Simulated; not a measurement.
# ZnO (P6_3mc): O_i (6-fold void), q = −1, part 2 of 2

Aim: the structure, spin and electronic states of O_i (6-fold void) in ZnO (P6_3mc) with charge −1. The model is a cell of 72 host atoms with 1 O put in.

Plane-wave PAW DFT, r2SCAN; relaxation and single points of a defect supercell at fixed charge in a uniform background.

So far: Starting point; Relaxing the atoms, r2SCAN.

## Step 3: Levels and charges at this geometry

Level of this step: plane-wave PAW DFT, r2SCAN; single point of a charged defect supercell on the structure relaxed with r2SCAN; PAW set soft_1.

Defect states can disperse in a cell of this size, so the energy is taken again at a 2×2×2 shifted mesh, on the relaxed structure. This run also reports how far each state near the gap is spread, and the spin density at the nuclei.

The sampling is now a 2×2×2 shifted mesh.

Contents of qm1_M1.point/input.yaml:

```yaml
crystal:
  checkpoint: "../qm1_M1.relax.run"
  host: checkpoint
total_charge: -1
basis:
  ecutwfc: 500
  xc_grid: 2
hamiltonian:
  xc: r2scan
  pseudopotentials: { kind: paw, paw: { folder: soft_1 } }
kpoints:
  mp_grid: { grid: [2, 2, 2], shift: [0.5, 0.5, 0.5] }
magnetization:
  spin_polarized: true
  initial_magnetization: 1
  spin_locking: { lock_magnetization: hard }
scf:
  occupations: { method: fermi_dirac, width: 0.01 }
  max_iter: 80
output:
  forces: true
  eigenvalues: true
  charged_corrections:
    epsilon: [5.3, 5.3, 5.34]
    static_epsilon: [10.07, 10.07, 10.93]
    defect_position: [0.719085, 0.771503, 0.345078]
  eigenstates: { localisation: true }
  populations: true
  efg: {}
  band_densities: [{ bands: [v1, v1] }, { bands: [c1, c1] }]
  write_density: true
  write_potential: true
  volumetric_format: npy
checkpoint:
  read: "../qm1_M1.relax.run"
  write: "../qm1_M1.point.run"
  compress: false
  write_wavefunctions: false
  write_every: 100000
```

On the command line:

```
dft run input.yaml --threads 4 --pin off --max-ram 15073MiB --backend cpu --events-out ev --progress --plain --runs-dir out
```

Numbers of over 12 decimals in the logs are rounded to 6 here.

The program printed:

```text
[...]
crystal.checkpoint: the structure is that of <dir>, a `relax` run, at its step 17: its result, under r2scan at a charge of -1 e; 73 atoms read, 0 with a starting moment; crystal.structure_sha256 for this input is
[...]
Crystal: 73 atoms, lattice volume = 850.248 Å³
Basis set: ecut = 500 eV, 21561 PW (Γ), exchange–correlation on 144×144×160 points (8 copies of the dense FFT grid, shifted against one another)
Bands: 401, of which v1, the nominal top of the filled ones, is band 328 counted from 1 (327 counted from 0)
Symmetry: 1 space group operations
[...]
k-points: 4 of 8 (time reversal used)
[...]
Stability of the state it starts from, as read at its close in the collinear treatment: not read, because the mixer in use, unlike msr1, does not test its closes by its own steps (another_mixer); its run was given moments
Starting moments: Σ|m| = 1 μB on 73 of 73 sites; this step starts from the density that it was given
[...]
SCF iter  11: F=-140773.036288 eV  HF=-140773.036288 eV  |F-HF|=9.02e-10  |Δ(HF+E_count)|=   3.17e-8  Δρ=1.21e-6 (↑1.13e-6 ↓1.21e-6)  dr2=3.12e-8  dr2_τ=2.71e-10  dr2_m=7.35e-10  M=1.000 μB ∫|m|=1.192 μB  ethr=1.53e-11  ⟨swp⟩=8.8  Hψ=19050  notcnv=0
SCF 1 converged in 11 iterations: F = -140773.036288 eV  dr2 = 3.12e-8
[...]
this state was not tested for a lower state beside it, because the mixer in use, unlike msr1, does not test its closes by its own steps (another_mixer; see scf.mixing.algorithm and scf.lower_state_search)
SCF converged after 11 iterations
Magnetization: 1.0000 μB (328.0000 up, 327.0000 down)
Absolute magnetization: 1.2005 μB (∫|ρ↑−ρ↓|, with the PAW one-centre terms)
[...]
Per-site moments (μB) at R_I (Å): [(0.000220608, 0.812561), (4.4148400962686764e-5, 0.810904), (0.00605509, 0.799984), [... 70 left out ...]
Free energy (F): -140773.036288 eV
[...]
Internal energy: -140773.036288 eV  (E = F + TS)
E sigma→0 (E₀):  -140773.036288 eV
Fermi energy:    7.761887 (↑ 8.143183, ↓ 7.761887) eV
[...]
--- Forces (eV/Å), atoms counted from 1 ---
  atom   1  Zn    -0.01939322     0.00247002     0.00782987
  atom   2  Zn     0.00851621    -0.00273944     0.00563901
  [... 30 atoms left out ...]
  atom  33  Zn    -0.02435561     0.04420005     0.00788933
  [... 4 atoms left out ...]
  atom  38  Zn    -0.00589424     0.01487681     0.00856645
  [... 2 atoms left out ...]
  atom  41  Zn    -0.01442784     0.00391099     0.00156123
  [... 1 atom left out ...]
  atom  43  O     -0.02485851     0.01499133     0.03243586
  [... 18 atoms left out ...]
  atom  62  Zn    -0.00974997     0.00601850    -0.01763293
  [... 2 atoms left out ...]
  atom  65  Zn    -0.02748193     0.00227860     0.01149075
  [... 1 atom left out ...]
  atom  67  O     -0.00275514     0.00994901    -0.03710349
  atom  68  O      0.02612514     0.01090332    -0.00683792
  [... 1 atom left out ...]
  atom  70  Zn    -0.00575348     0.00421244     0.01001628
  [... 2 atoms left out ...]
  atom  73  O      0.07966451    -0.03563498     0.05501829
  max |Σ_I F_I| component: 2.25e-3 eV/Å
--- PAW observables at the nuclei: V_zz in 10²¹ V/m², potentials from the cell's mean, atoms counted from 1 ---
  [... 64 lines on atoms farther from the defect left out ...]
  atom  33  Zn V_zz =    -7.213160   η = 0.7741   by run symmetry: allowed
            electrostatic potential = -3945.838299 V   contact ρ = 169865.327242 e/Å³   contact ρ_s (e/Å³): all electrons -0.602960, valence -0.575796
  [... 8 lines on atoms farther from the defect left out ...]
  atom  38  Zn V_zz =    -3.588381   η = 0.6290   by run symmetry: allowed
[...]
atom  41  Zn V_zz =    -2.328286   η = 0.9094   by run symmetry: allowed
[...]
atom  43  O  V_zz =    -1.428825   η = 0.7190   by run symmetry: allowed
[...]
atom  62  Zn V_zz =    -3.799584   η = 0.3393   by run symmetry: allowed
[...]
atom  65  Zn V_zz =    -2.442297   η = 0.9077   by run symmetry: allowed
[...]
atom  67  O  V_zz =    +1.560506   η = 0.8796   by run symmetry: allowed
[...]
atom  68  O  V_zz =    -1.420123   η = 0.4632   by run symmetry: allowed
[...]
atom  70  Zn V_zz =    -4.217219   η = 0.2453   by run symmetry: allowed
[...]
atom  73  O  V_zz =   +16.460723   η = 0.1068   by run symmetry: allowed
[...]
F Makov-Payne    = n/a  (the rows are of the electrons' constant alone; dft place-levels tells what screens the charge)
[...]
--- Band table (eV; the first three rows and the last of 8) ---
[...]
[... further k-points left out ...]
--- Löwdin populations: 73 sites ---
  site symbol       q [e]    m [muB]
     0     Zn     10.5212     0.0001
     1     Zn     10.5220    -0.0001
  [... 30 atoms left out ...]
    32     Zn     10.5165     0.0042
  [... 4 atoms left out ...]
    37     Zn     10.5158    -0.0010
  [... 2 atoms left out ...]
    40     Zn     10.5006     0.0155
  [... 1 atom left out ...]
    42      O      7.2985     0.0333
  [... 18 atoms left out ...]
    61     Zn     10.5172    -0.0016
  [... 2 atoms left out ...]
    64     Zn     10.5151     0.0045
  [... 1 atom left out ...]
    66      O      7.3065     0.0095
    67      O      7.2971     0.0700
  [... 1 atom left out ...]
    69     Zn     10.5238    -0.0009
  [... 2 atoms left out ...]
    72      O      6.9960     0.5609
  spilling = 0.009172 (of n_electrons = 655.000000)
--- Band densities, each state counted as filled ---
  window                                       electrons  max residual (eV)  cut levels
  bands: [v1, v1]                    1.000000 + 1.000000             4.8e-4           0
  bands: [c1, c1]                    1.000000 + 1.000000             1.2e-4           0
```

It took 8.2 min on 4 threads of Arm Neoverse V2, shared host; peak memory 8.3 GiB; 31 min of CPU time.

The column dr2 measures how far the density is from self-consistency, as an energy; F and HF (Harris–Foulkes) agree once it is small.

Under r2SCAN at a 2×2×2 shifted mesh the largest force component on this structure is 0.08 eV/Å.

From eigenstates.tsv, first k-point; energies on the run's zero. The participation number counts the atoms that a state is spread over, of 73; bands count from 0.

```tsv
spin	band	energy (eV)	occupation	participation	largest share on	share
down	321	6.601	1.00	51.2	O36	0.05
down	322	6.641	1.00	50.9	O43	0.05
down	323	6.737	1.00	58.2	O43	0.03
down	324	6.816	1.00	55.6	O67	0.04
down	325	7.319	1.00	6.7	O73	0.35
down	326	7.369	1.00	7.1	O73	0.33
down	327	8.175	0.00	4.3	O73	0.43
down	328	9.704	0.00	70.9	O7	0.02
down	329	10.540	0.00	58.6	O56	0.02
down	330	10.652	0.00	58.8	O40	0.03
down	331	10.867	0.00	68.2	O8	0.02
up	322	6.615	1.00	51.4	O43	0.05
up	323	6.692	1.00	56.3	O35	0.04
up	324	6.793	1.00	58.1	O67	0.04
up	325	6.848	1.00	14.5	O73	0.20
up	326	7.142	1.00	8.2	O73	0.30
up	327	7.190	1.00	8.9	O73	0.28
up	328	9.691	0.00	70.8	O8	0.02
up	329	10.529	0.00	58.7	O56	0.02
up	330	10.627	0.00	58.9	Zn66	0.03
up	331	10.849	0.00	68.3	O8	0.02
up	332	11.437	0.00	56.5	O59	0.03
```

Under r2SCAN at the first k-point of a 2×2×2 shifted mesh, the highest filled state is spin down, spread over 7 of 73 atoms, and the lowest empty one, 0.81 eV above it, is spin down, spread over 4 of 73 atoms.

Löwdin populations of the atoms near the centre, and their excess over far atoms of the same element, which can also hold differences between inequivalent host sites (the log counts sites from 0):

```tsv
atom	distance from the centre (Å)	electrons	excess
O73	1.04	6.996	-0.325
Zn65	1.79	10.515	-0.005
Zn70	1.84	10.524	0.004
Zn41	1.84	10.501	-0.019
O68	1.95	7.297	-0.024
O67	2.08	7.306	-0.014
O43	2.11	7.299	-0.022
Zn38	2.75	10.516	-0.004
```

The largest moments in the atoms' spheres: O73 0.48, O35 0.21, O68 0.07, Zn41 0.04, O43 0.03, Zn30 0.02 μB.

Isotropic hyperfine couplings from the contact spin densities (Fermi contact term with core polarisation, no dipolar part), the largest:

```tsv
atom	isotope	distance from the centre (Å)	contact spin density (e/Å³)	A (MHz)
O35	17O	3.12	0.808	-72.6
O73	17O	1.04	0.605	-54.3
Zn41	67Zn	1.84	-0.648	-26.9
O68	17O	1.95	0.284	-25.5
Zn33	67Zn	2.90	-0.603	-25.0
Zn38	67Zn	2.75	-0.382	-15.9
Zn65	67Zn	1.79	-0.380	-15.8
Zn62	67Zn	2.83	-0.281	-11.7
Zn30	67Zn	5.00	0.121	5.0
O32	17O	5.90	0.0465	-4.2
```

Spin density in the ac plane at fractional y = 0.772, through the centre, with atoms of Zn and O within 0.45 Å of it.

Ten even steps from '0' (0.00 e/Å³) to '9' (0.14 e/Å³), each cell a mean:
```
000000000000000000000000000
000000000000000000000000000
000000000000000000000000000
000000000000000000000000000
000000000000000000000000000
000000000000000000000000000
000000000000000000000000000
000000000000000000000000000
000000000000000000000000000
000000000000000000000000000
000000000000000000000000000
000000000000011000000000000
000000000000012000000000010
000000000000001200000000000
000000000000000000000000000
000000000000000000221000000
000000000000001100121000000
000000000000016920000003310
000000000000013300000001100
000000000000000000000000000
000000000000000000000000000
000000000000000000000000000
000000000000000000000000000
000000000000000000000000000
```
Columns run along a (9.7 Å), rows up along c (10.4 Å). Atoms in or near the plane, at fractional coordinates: Zn at (0.22, 0.25), O at (0.22, 0.44), Zn at (0.22, 0.76), O at (0.22, 0.95), Zn at (0.55, 0.26), O at (0.55, 0.45), Zn at (0.56, 0.74), O at (0.56, 0.93), Zn at (0.88, 0.26), O at (0.91, 0.45), Zn at (0.89, 0.75), O at (0.89, 0.94).

Valence density in the ac plane at fractional y = 0.772, through the centre, with atoms of Zn and O within 0.45 Å of it. It is the smooth field of the valence electrons, not physical close to the nuclei.

Ten steps, logarithmic in the rise over the least value, from '_' (0 e/Å³) to '@' (30 e/Å³), each cell a mean:
```
........--****==::........--++++==::........--++++==::
______..==****==::______..==****++::______..==****++::
________::====--..______..--==++--..______..::====--..
________..::::..__________..::::..__________..::::..__
______..::++**==..________::--==::..________::====--..
______..==@@@@**::______..==%%@@++::______..==%%@@**::
........--**##==..........==%%%%++::........--##%%++::
__....__..::::....__........----::............----::..
______________________________________________________
______________________________________________________
____________________________....______________......__
..____....::--::..______..::----::............--==--::
..____..--++**==::..__..::==**++--..........--++**++--
..____..==****++::______::==**++--..______..::++**++--
______..::====--..______..::----..__________..::--::..
________..::::..__________..::::........____..::::..__
________::++++--..________::++**==....____..--****--..
______..==%%@@**::______..==%%@@**::..____..++@@@@++..
........--##%%++::........--**##++::........==####==..
..........::::..............::::..............::::..__
______________________________________________________
______________________________________________________
______________________________________________________
........::----::............::::..............::::::..
```
Columns run along a (9.7 Å), rows up along c (10.4 Å). Atoms in or near the plane, at fractional coordinates: Zn at (0.22, 0.25), O at (0.22, 0.44), Zn at (0.22, 0.76), O at (0.22, 0.95), Zn at (0.55, 0.26), O at (0.55, 0.45), Zn at (0.56, 0.74), O at (0.56, 0.93), Zn at (0.88, 0.26), O at (0.91, 0.45), Zn at (0.89, 0.75), O at (0.89, 0.94).

Electrostatic potential energy in the ac plane at fractional y = 0.772, through the centre, with atoms of Zn and O within 0.45 Å of it. With pseudopotentials it is smooth inside the atoms' cores, unlike the true potential.

Ten even steps from '_' (-52 eV) to '@' (12 eV), each cell a mean:
```
@@%%@@@@##----++@@@@%%@@@@##==--**@@@@%%@@@@##==--**@@
@@@@@@@@**--::++@@@@@@@@@@**--::++@@@@@@@@@@**--::==@@
@@@@@@@@@@##**%%@@@@@@@@@@%%++++##@@@@@@@@@@%%++++##@@
@@@@@@@@@@####%%@@@@@@@@@@@@%%%%@@@@@@@@@@@@@@%%%%@@@@
@@@@@@%%++::..==##@@@@@@@@**==--++%%@@@@@@@@**----++%%
@@@@@@%%--____..**@@@@@@%%--____..**@@@@@@%%--____..**
@@@@@@%%++..__--##@@@@@@%%==____::##@@@@@@%%==____::##
@@@@@@@@%%****##@@@@@@@@@@##++==**%%@@@@@@@@##++==**%%
@@@@@@@@@@@@@@@@@@@@@@@@@@@@@@@@@@@@@@@@@@@@@@@@@@@@@@
@@@@@@@@@@@@@@@@@@@@@@@@@@@@@@@@@@@@@@@@@@@@@@@@@@@@@@
@@@@@@@@@@@@@@@@@@@@@@@@@@@@@@@@@@@@@@@@@@@@@@@@@@@@@@
@@@@@@@@@@%%%%@@@@@@@@@@@@%%####@@@@@@%%%%@@@@%%**##@@
@@@@@@@@##==--**@@@@@@@@@@++--==##@@@@%%%%@@%%==--==%%
@@@@@@@@**--::++@@@@@@@@@@**--==%%@@@@@@@@@@%%==--==%%
@@@@@@@@@@**++%%@@@@@@@@@@@@%%%%@@@@@@@@@@@@@@%%##%%@@
@@@@@@@@@@%%%%%%@@@@@@@@@@@@%%##%%@@@@@@@@@@%%####%%@@
@@@@@@@@**--::++%%@@@@@@@@**::..==##@@@@@@%%==::::==%%
@@@@@@%%--____..**@@@@@@%%--____..**@@@@@@##::____::##
@@@@@@%%==____::##@@@@@@%%++..__::##@@@@@@%%--....==%%
@@@@@@@@%%++++##@@@@@@@@@@%%****##@@@@@@@@@@%%****%%@@
@@@@@@@@@@@@@@@@@@@@@@@@@@@@@@@@@@@@@@@@@@@@@@@@@@@@@@
@@@@@@@@@@@@@@@@@@@@@@@@@@@@@@@@@@@@@@@@@@@@@@@@@@@@@@
@@@@@@@@@@@@@@@@@@@@@@@@@@@@@@@@@@@@@@@@@@@@@@@@@@@@@@
@@%%%%@@@@%%##@@@@@@%%%%@@@@@@@@@@@@@@%%%%@@@@@@%%@@@@
```
Columns run along a (9.7 Å; values clipped at the 3rd and 97th percentile), rows up along c (10.4 Å). Atoms in or near the plane, at fractional coordinates: Zn at (0.22, 0.25), O at (0.22, 0.44), Zn at (0.22, 0.76), O at (0.22, 0.95), Zn at (0.55, 0.26), O at (0.55, 0.45), Zn at (0.56, 0.74), O at (0.56, 0.93), Zn at (0.88, 0.26), O at (0.91, 0.45), Zn at (0.89, 0.75), O at (0.89, 0.94).

From the caveats of place-levels on the r2SCAN run of this state at a 2×2×2 shifted mesh, each cut to its opening words:

- charge −1 (1 μB): it parts from the run at its places by a charge that spreads by about 1.6 Å along one vector (1.5 Å or more is wide), by the spins about the atoms, where the [...]
- charge −1 (1 μB): its displacements don't fall off away from the defect: farther atoms stand 0.054 Å off the host's places
- charge −1 (1 μB): flagged: stability check not made

## Step 4: What came out

- charge: −1
- total moment: 1.00 μB, locked in the input
- energy gained in the first finished relaxation of this state as set up: 5.00 eV, from the start as set up
- largest displacement from the places given at the start: 1.03 Å
- neighbours of O73: Zn 1.95, Zn 2.02, Zn 2.07, O 2.23, Zn 2.25, O 2.42, Zn 2.44, O 2.48 Å
- highest filled state at the first k-point: spin down, spread over 7 of 73 atoms
- lowest empty state at the first k-point: 0.81 eV above it, spin down, spread over 4 of 73 atoms
- largest moment in an atom's sphere: 0.48 μB on O73
- largest contact hyperfine coupling: -73 MHz (17O, O35)

In words: At charge −1 the cell relaxes by 5.00 eV from its start (a figure that depends in part on that start) in its first finished relaxation; after the last one (r2SCAN) atoms stand up to 1.03 Å from the places given at the start; at the first k-point the highest filled state is spread over 7 of 73 atoms and the lowest empty one lies 0.81 eV above it. place-levels (r2SCAN) holds charge −1 at 1 μB, and puts (0/−1) at 1.86 eV (no change of the lowest state) and (−1/−2) at 1.31 eV (with band filling) (no change of the lowest state) above the valence top, with a gap of 1.23 eV. The energy fell by 4.997 eV from the randomly displaced start; against the sites as typed, O73 ends farthest off, by 1.03 Å, once the mean shift is taken out. O73 ends 1.04 Å from where it was put, so the defect's name tells the start alone. Against a neutral run at the same places, place-levels reads the difference in charge as wide (1.64 Å where it is widest against the cell, wide from 1.46 Å); the carrier so read can be that of either run. Keep in mind: r2SCAN makes the gap too small and tends to spread out bound carriers.

[Logs are printed without paths, hosts, clocks, repeated set-up lines and the standing remarks that a program may print on its own settings, such as how far it seeks lower states.]

[Hosts, paths, dates, database ids (printed as entryN), source tags and the programs' standing remarks are cut or masked in the printed files.]

[A defect's name tells the site on which it was built; relaxed atoms can leave that site.]

[For some hosts the program warned that the k-mesh of the response run may be too coarse for force constants and the static dielectric constant; such warnings are not shown here.]
